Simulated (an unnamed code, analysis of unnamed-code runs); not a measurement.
# Migration in Al2ZnS4 (Fd-3m): V_S hop (3.5 Å), charge +2, part 2 of 5

Aim: the barrier of one jump in Al2ZnS4 (Fd-3m) at charge +2: V_S hop (3.5 Å). The model is a cell of 56 host atoms with 1 S taken out; S is the atom that moves.

unnamed code; plane-wave PAW DFT, PBEsol; nudged elastic band between two relaxed defect structures at fixed charge in a uniform background.

So far: The starting structure; Relaxation of the start point, charge +2.

### 3. Relaxation of the end point, charge +2

Level of this step: plane-wave PAW DFT, PBEsol; relaxation of all atoms of a defect supercell at fixed charge in a uniform background (unnamed code).

The end point is relaxed in the same cell and settings, so that the two energies compare. Atoms more than 3.2 Å from the middle of the hop start where the first relaxation left them, the nearer ones on or close to their ideal places, with small random displacements.

qp2.end/input.yaml reads:

```yaml
crystal:
  lattice:
    - [9.9740448, 0.0, 0.0]
    - [0.0, 9.9740448, 0.0]
    - [0.0, 0.0, 9.9740448]
  atoms:
    - { symbol: Al, position: [0.375, 0.375, 0.625] }
    - { symbol: Al, position: [0.37547836, 0.87806178, 0.12591156] }
[... 3 atom lines left out ...]
    - { symbol: Al, position: [0.375, 0.625, 0.375] }
[... 6 atom lines left out ...]
    - { symbol: Al, position: [0.125, 0.375, 0.875] }
[... 4 atom lines left out ...]
    - { symbol: Zn, position: [0.25, 0.75, 0.75] }
[... 3 atom lines left out ...]
    - { symbol: Zn, position: [0.0, 0.5, 0.5] }
[... 5 atom lines left out ...]
    - { symbol: S, position: [0.36593313, 0.36593313, 0.86593313] }
[... 3 atom lines left out ...]
    - { symbol: S, position: [0.38406687, 0.38406687, 0.38406687] }
[... 3 atom lines left out ...]
    - { symbol: S, position: [0.36612301, 0.1159994, 0.63390048] }
[... 3 atom lines left out ...]
    - { symbol: S, position: [0.384375, 0.615625, 0.615625] }
[... 4 atom lines left out ...]
    - { symbol: S, position: [0.14049608, 0.63380133, 0.3669451] }
[... 4 atom lines left out ...]
    - { symbol: S, position: [0.61056262, 0.38903001, 0.61770337] }
[... 2 atom lines left out ...]
    - { symbol: S, position: [0.11351038, 0.61343442, 0.88604464] }
[... 1 atom line left out ...]
    - { symbol: S, position: [0.61056517, 0.6171073, 0.38960841] }
total_charge: 2
basis:
  ecutwfc: 420
  xc_grid: 2
hamiltonian:
  xc: pbesol
kpoints:
  mp_grid: { grid: [1, 1, 1], shift: [0.25, 0.25, 0.25] }
scf:
  occupations: { method: fixed }
  max_iter: 100
output:
  forces: true
relax:
  f_tol: 0.02
  max_steps: 70
  random_displacement: { amplitude: 0.01, seed: 9405 }
```

Launch:

```sh
$ dft run input.yaml --threads 4 --pin off --max-ram 7536MiB --backend cpu --events-out ev --progress --plain --runs-dir out
```

Numbers of over 12 decimals in the logs are rounded to 6 here.

The log of the run:

```text
[...]
Crystal: 55 atoms, lattice volume = 992.234 Å³
Basis set: ecut = 420 eV, 19381 PW (Γ), exchange–correlation on 144×144×144 points (8 copies of the dense FFT grid, shifted against one another)
Bands: 219, of which v1, the nominal top of the filled ones, is band 164 counted from 1 (163 counted from 0)
Symmetry: 1 space group operations
k-points: 1
[...]
SCF iter   1: F=—  HF=-62142.012126 eV  |F-HF|=—  |Δ(HF+E_count)|=         —  Δρ=1.48e-2  dr2=3.76e0  ethr=1.77e-3  ⟨swp⟩=6.0  Hψ=861  notcnv=0  defer=52
[...]
SCF iter   9: F=-62140.907030 eV  HF=-62140.907031 eV  |F-HF|=8.74e-7  |Δ(HF+E_count)|=   4.24e-6  Δρ=1.28e-5  dr2=1.45e-6  ethr=3.05e-9  ⟨swp⟩=4.0  Hψ=676  notcnv=0
SCF 1 converged in 9 iterations: F = -62140.907030 eV  dr2 = 1.45e-6
[...]
max |Σ_I F_I| component: 3.68e-5 eV/Å
--- Relaxed structure (7 steps of the walk, 7 accepted, 0 SCFs on fresh bases) ---
  F+E_penalty+E_count = -62143.40977913 eV   max|allowed force component| = 1.163e-2 eV/Å
  atoms:
    - { symbol: Al, position: [0.408020, 0.372594, 0.627207] }
    - { symbol: Al, position: [0.375678, 0.874961, 0.124653] }
[...]
- { symbol: Al, position: [0.380145, 0.625297, 0.374391] }
[...]
- { symbol: Al, position: [0.127779, 0.372563, 0.907421] }
[...]
- { symbol: Zn, position: [0.257126, 0.743401, 0.756307] }
[...]
- { symbol: Zn, position: [-0.038481, 0.537183, 0.461055] }
[...]
- { symbol: S, position: [0.360250, 0.367101, 0.859681] }
[...]
- { symbol: S, position: [0.384055, 0.383988, 0.390512] }
    [... 7 atoms left out ...]
    - { symbol: S, position: [0.383840, 0.609392, 0.615722] }
    [... 4 atoms left out ...]
    - { symbol: S, position: [0.136634, 0.636268, 0.364201] }
    [... 7 atoms left out ...]
    - { symbol: S, position: [0.116382, 0.609396, 0.883192] }
    [... 2 atoms left out ...]
[key lines of the parts left out:]
SCF converged after 6 iterations
Free energy (F): -62143.409779 eV
Fermi energy:    5.901684 eV
```

Run time: 57 s. Hardware: 4 threads of Arm Neoverse V2, shared host; peak memory 1.4 GiB.

The steps of the relaxation:

```
step  energy less that of the first step (eV)  largest force component (eV/Å)
   1                                   0.0000                          2.1318
   2                                  -1.8274                          1.0785
   3                                  -2.3513                          0.4473
   4                                  -2.4827                          0.1389
   5                                  -2.5005                          0.0486
   6                                  -2.5022                          0.0261
   7                                  -2.5027                          0.0116
```

The atoms that moved most (Å, from the sites as typed, ahead of the random displacement):

```csv
atom,dx,dy,dz,length
Zn22,-0.384,0.371,-0.390,0.661
Al1,0.329,-0.024,0.021,0.331
Al9,0.059,-0.324,0.021,0.330
Al12,-0.322,0.055,0.021,0.327
Al13,0.028,-0.025,0.322,0.324
S50,0.235,-0.054,-0.015,0.241
S36,-0.049,0.232,-0.017,0.238
S49,0.031,-0.192,0.019,0.195
```

Neighbours of S40 at the end:

| atom | distance (Å) |
| --- | --- |
| Zn18 | 2.313 |
| Al1 | 2.377 |
| Al6 | 2.413 |
| Al12 | 2.416 |
| S32 | 3.178 |
| S55 | 3.286 |
| S50 | 3.362 |
| S28 | 3.437 |

Read from the output:

```
free energy                                                                                       : -62143.4098 eV
r.m.s. move of the farther half of the atoms                                                      : 0.04907 Å
largest move from the ideal geometry of this structure, a common shift of the far atoms taken out : 0.6709 Å
```

The relaxation gained 2.503 eV and ended with a largest force component of 0.012 eV/Å. The end lies within 1 meV of the start.

(Part 2 of 5 ends here.)

[Logs are printed without paths, hosts, clocks, repeated set-up lines and the standing remarks that a program may print on its own settings, such as how far it seeks lower states.]

[Hosts, paths, dates, database ids (printed as entryN), source tags and the programs' standing remarks are cut or masked in the printed files.]
